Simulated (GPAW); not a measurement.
# K K-edge XANES of KAgF3 (Cmmm), part 3 of 3

Aim: the near-edge shape at the K K edge of KAgF3 (Cmmm), and what the core hole does to it.

GPAW 26.7.0; X-ray absorption from dipole matrix elements to empty bands, plane-wave PAW LDA.

So far. Step 5 (Spectrum with XCH, K atom 2): Main maxima below 30 eV (height): 5.1 eV (1.66), 8.8 eV (2.46), 18.2 eV (1.02), 23.3 eV (1.03) and 29.7 eV (1.99).  Step 5 (Spectrum with XCH, K atom 2): The total-energy difference is 3610.33 eV. One term is added: -19.73 eV, since the hole is spin-paired here and a spin-polarised one costs that much less in the free atom (computed apart). The photon energy is then 3590.60 eV. The tabulated edge of the element is 3608.4 eV.

## Step 8: Spectrum with XCH, K atom 2

Another set-up is tried: mixing parameter to 0.9 and limit of SCF steps to 100.

Input file xas.py:

```python
import numpy as np
from ase import Atoms
from ase.parallel import parprint, paropen
from gpaw import GPAW, PW, FermiDirac, Mixer, MixerDif, setup_paths
from gpaw.test import gen
setup_paths.insert(0, '.')
gen('K', name='fch1s', xcname='LDA', corehole=(1, 0, 1), write_xml=True)
from gpaw.mpi import world
world.barrier()

atoms = Atoms('Ag4K4F12',
    cell=[[-6.186, 0, -4.15],
     [6.186, 0, -4.15],
     [0, -6.27, 4.15]],
    scaled_positions=[[0.75, 0.25, 0],
     [0.25, 0.25, 0.5],
     [0.25, 0.75, 0],
     [0.75, 0.75, 0.5],
     [0.75, 0.75, 0],
     [0.25, 0.75, 0.5],
     [0.25, 0.25, 0],
     [0.75, 0.25, 0.5],
     [0.5, 0, 0],
     [0, 0, 0.5],
     [0, 0.5, 0],
     [0.5, 0.5, 0.5],
     [0.75, 0, 0.75],
     [0.25, 0, 0.25],
     [0.25, 0.5, 0.75],
     [0.75, 0.5, 0.25],
     [0, 0.25, 0.25],
     [0.5, 0.25, 0.75],
     [0.5, 0.75, 0.25],
     [0, 0.75, 0.75]],
    pbc=True)
atoms.calc = calc = GPAW(legacy_gpaw=True, mode=PW(500), xc='LDA', setups={4: 'fch1s'},
    kpts={'size': (3, 3, 3), 'gamma': True}, occupations=FermiDirac(0.1),
    charge=-1, mixer=Mixer(0.9, 5, 50), maxiter=100,
    convergence={'density': 0.0001}, txt='scf.txt')
energy = atoms.get_potential_energy() + calc.get_reference_energy()
ef = calc.get_fermi_level()
out = dict(energy=energy, fermi=ef, forces=atoms.get_forces().tolist())
parprint(f'all-electron energy {energy:.4f} eV, Fermi level {ef:.4f} eV')
ev = np.array([[calc.get_eigenvalues(k, s) for k in range(len(calc.get_ibz_k_points()))] for s in range(calc.get_number_of_spins())])
out['homo'], out['lumo'], out['counts'] = ev[ev < ef].max(), ev[ev > ef].min(), sorted(set((ev < ef).sum((0, 2)).tolist()))
out['filled'] = (ev[:, 0] < ef).sum(1).tolist()

from ase.units import Ha
from gpaw.xas import dipole_matrix_elements
nb = int(calc.get_number_of_electrons() / 2) + 194
top, nb = nb, nb + 8 + nb // 12
nscf = calc.fixed_density(kpts={'size': (4, 4, 4), 'gamma': True}, nbands=nb,
    convergence={'bands': top, 'eigenstates': 1e-5}, maxiter=60, txt='nscf.txt')
cell = atoms.cell.array
ops = [cell.T @ U.T @ np.linalg.inv(cell.T) for U in nscf.wfs.kd.symmetry.op_scc]
E = np.arange(-6, 34, 0.1)
fwhm = np.interp(E, [4, 25], [0.9, 3.5])
Y, X, zero, highest = 0, 0, 1e9, 1e9
for spin in range(nscf.get_number_of_spins()):
    wfs = nscf.wfs
    A = dipole_matrix_elements(wfs.setups[4])
    eps = np.zeros((wfs.kd.nibzkpts, nb))
    d = np.zeros((3, A.shape[1], wfs.kd.nibzkpts, nb), complex)
    for kpt in wfs.kpt_u:
        if kpt.s == spin and 4 in kpt.P_ani:
            eps[kpt.k] = kpt.eps_n * Ha
            d[:, :, kpt.k] = (kpt.weight * wfs.nspins / 2) ** 0.5 * np.inner(A, kpt.P_ani[4])
    world.sum(eps)
    world.sum(d)
    T = np.einsum('amkn,bmkn->abkn', d, d.conj()).real
    T = sum(np.einsum('ai,ijkn,bj->abkn', R, T, R) for R in ops) / len(ops)
    empty = eps > ef
    zero, highest = min(zero, eps[empty].min()), min(highest, eps[:, top - 1].min())
    lines = [(eps, T, empty)] if spin == 0 else lines + [(eps, T, empty)]
for eps, T, empty in lines:
    f = np.einsum('aakn->akn', T).reshape(3, -1)
    x = eps.ravel() - zero
    w = np.interp(x, E, fwhm) / 2.35482
    g = np.exp(-0.5 * ((E[:, None] - x) / w) ** 2) / (w * (2 * np.pi) ** 0.5)
    Y = Y + (f * empty.ravel()) @ g.T
    X = X + (f * ~empty.ravel()) @ g.T
out.update(E=E.round(2).tolist(), xas=Y.tolist(), xes=X.tolist(), zero=zero, valid=highest - zero, nk=len(eps), nb=nb)
for i in range(0, len(E), 10):
    parprint(f'{E[i]:7.2f}', *(f'{v:10.3e}' for v in Y[:, i]))
import json
with paropen('out.json', 'w') as f:
    json.dump(out, f)
```

The run is started by

```console
$ OMP_NUM_THREADS=1 mpirun -n 4 gpaw python xas.py
```

Numbers of over 12 decimals in the logs are rounded to 6 here.

The log of the run:

```text
Input parameters:
  charge: -1
  convergence: {density: 0.0001}
  kpts: {gamma: True,
         size: (3, 3, 3)}
  maxiter: 100
  mixer: {backend: pulay,
          beta: 0.9,
          method: separate,
          nmaxold: 5,
          weight: 50}
  mode: {ecut: 500.0,
         name: pw}
  occupations: {fixmagmom: False,
                name: fermi-dirac,
                width: 0.1}
  setups: {4: fch1s}

Initialize ...

[...]
*p    :    -0.291340
*d    :     0.000000
--------------------------------

Diagonalizing with gridspacing h=0.050

state   all-electron     PAW
-------------------------------
3s:      -1.923222    -1.923900
3p:      -1.291340    -1.292876
*d:                   -0.316348
*f:                   -0.033378
-------------------------------
all-electron energy -672082.0049 eV, Fermi level 2.8894 eV
[...]
32.00  1.325e-06  1.188e-06  1.356e-06
  33.00  1.073e-06  9.400e-07  1.041e-06
[key lines of the parts left out:]
Converged after 18 iterations.
Dipole moment: (-0.000000, 0.000000, -1.236936) |e|*Ang
Free energy:    -92.976557
Fermi level: 2.88943
```

Run time: 8.1 min. Hardware: 4 MPI ranks of Arm Neoverse V2, shared host; peak memory 0.82 GiB.

The risk here was that the mixing parameter is far too large, yet the run reaches the same energy as before to within 5 meV: the setting changed the path, not the result.

Against the first run the r.m.s. difference is 0 %. The highest intensity below 24 eV stays at 8.8 eV.

## Step 9: What the core hole does

Both curves are counted from their own zero, so only the shift of weight within the empty states shows.

```
E (eV)  no hole   XCH
  -2.0     0.00  0.00
  -1.0     0.00  0.00
   0.0     0.00  0.00
   1.0     0.00  0.00
   2.0     0.00  0.02
   3.0     0.04  0.10
   4.0     0.13  0.89
   5.0     0.43  1.65
   6.0     0.49  1.46
   7.0     0.89  1.76
   8.0     0.86  2.07
   9.0     0.94  2.42
  10.0     1.51  1.99
  11.0     2.48  1.65
  12.0     3.09  1.02
  13.0     2.67  0.59
  14.0     1.72  0.35
  15.0     1.06  0.26
  16.0     0.63  0.46
  17.0     0.57  0.82
  18.0     0.82  1.01
  19.0     1.06  0.96
  20.0     1.11  0.86
  21.0     1.03  0.86
  22.0     0.96  0.95
  23.0     0.97  1.02
  24.0     1.01  1.00
  25.0     0.97  0.94
  26.0     0.88  0.99
  27.0     0.83  1.23
  28.0     0.93  1.61
  29.0     1.21  1.92
  30.0     1.64  1.98
  31.0     2.04  1.76
  32.0     2.22  1.41
```

With each curve scaled to its own mean, the area from −2 to 6 eV with the hole is 3.4 against 0.8, and the centre of weight from −1 to 20 eV moves by -2.1 eV: the hole pulls the absorber's empty states down.

## Step 10: Summary of results

- absorber and edge: K K, atom 2 of the ground-state input (counted from 1)
- surroundings: 8 F at 3.03 Å, 2 F at 3.09 Å and 2 F at 3.13 Å (distorted cuboctahedral, site symmetry mmm)
- highest intensity below 24 eV: 8.8 eV above the zero, height 2.46
- photon energy of the zero, with the added terms: 3590.6 eV (raw 3610.3 eV; LDA puts this hole about 11 eV below PBE, itself good to a few eV)

In words: The K K edge of atom 2, with 8 F at 3.03 Å, 2 F at 3.09 Å and 2 F at 3.13 Å (distorted cuboctahedral, site symmetry mmm), has its highest intensity of the first 24 eV at 8.8 eV above the zero, near 3599 eV in photon energy (LDA puts this hole about 11 eV below PBE, itself good to a few eV), 2.5 times the mean level of the first 20 eV (Gaussian full width 0.9 eV up to 4 eV, rising linearly to 3.5 eV at 25 eV). With each curve scaled to its own mean, the area from −2 to 6 eV with the hole is 3.4 against 0.8, and the centre of weight from −1 to 20 eV moves by -2.1 eV: the hole pulls the absorber's empty states down. A cell with holes 4.2 Å apart changes the curve by 53 % r.m.s. (31 % after the best shift). At the K K edge of atom 2 polarisation matters most near 8.5 eV, where the curves differ by 1.0 on this scale. The primitive cell holds an odd number of electrons, so a spin-paired run has to come out metallic; that is right for a metal, but some such compounds are magnetic or distorted insulators. The mesh is coarse (0.26 Å⁻¹ between points), so small maxima may be mesh ripples. Lifetime broadening is put in by hand, and intensities beyond about 20 eV depend on it and on the partial waves. The structure is a published determination, not relaxed.

[Banner, clock and machine lines of the logs are left out without a mark of their own.]

[Logs are printed without paths, hosts, clocks, repeated set-up lines and the standing remarks that a program may print on its own settings, such as how far it seeks lower states.]

[Hosts, paths, dates, database ids (printed as entryN), source tags and the programs' standing remarks are cut or masked in the printed files.]

[Lists of maxima count a maximum above −3 eV only where it reaches 4 % of the highest in the window and stands out from its surroundings by 2 % of it (1.5 % where it reaches 55 %); shoulders and weaker maxima are passed over, and of the rest the first, up to two pre-edge ones and the few strongest are named.]
